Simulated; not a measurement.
Records of electronic-structure calculations.

```
λ, α²F and ρ(T) of HfTe2 (P-3m1)
1.0
     3.87979    0.00000    0.00000
    -1.93990    3.36000    0.00000
     0.00000    0.00000    6.58662
Hf Te
1 2
Direct
  0.00000 0.00000 0.00000
  0.33333 0.66667 0.27011
  0.66667 0.33333 0.72989
# method: DFT PBEsol, scalar-relativistic, plane waves, PAW
# program: unnamed code
# settings of one run: cutoff 420 eV, 9×9×4 k-mesh, Methfessel-Paxton occupations, smearing width 0.2 eV, 12×12×8 scattering mesh, 3×3×2 q-mesh
# cost: 10 runs, 22 min in all on 4 threads of Arm Neoverse V1, shared host (the runs of this entry)
# notes: The program’s warnings: phonon interpolation lacks quadrupole term. The crystal may be a metal at this level alone. The resistivity is not converged: the component that moves most changes by 77 % between the two finest meshes at 300 K. No spin–orbit coupling, which matters for Hf. This may be a metal at this level alone: the functional, the spin order or a missing U can close a gap that the real material has. In the run quoted no mode is imaginary at the wavevectors of the 3×3×2 mesh; wavevectors off that mesh are interpolated. Only scattering by harmonic phonons counts; impurities, grain boundaries and thermal expansion are left out.
# run: PBEsol, q 3×3×2, k 9×9×4, scattering 12×12×8
# coupling constant λ: 0.405
# log mean phonon energy ħω_log: 10.1 meV
# states at the Fermi level: 0.537 states/eV/spin/cell
# resistivity at 300 K: 70.5, 70.5, 104 μΩ cm (xx, yy, zz)
# Drude plasma energy: 2.78, 2.78, 1.88 eV (xx, yy, zz)
# resistivity times mean free path: 37.5, 37.5, 67.3 × 10⁻¹⁶ Ω m² (xx, yy, zz)
# Hall coefficient at 300 K: 103, 103, 54 (field along x, y, z) × 10⁻¹¹ m³/C
# change between its two finest scattering meshes: λ 21 %, resistivity at 300 K 77 %
# time of that run: 15 min
```

[Logs are printed without paths, hosts, clocks, repeated set-up lines and the standing remarks that a program may print on its own settings, such as how far it seeks lower states.]

[Hosts, paths, dates, database ids (printed as entryN), source tags and the programs' standing remarks are cut or masked in the printed files.]
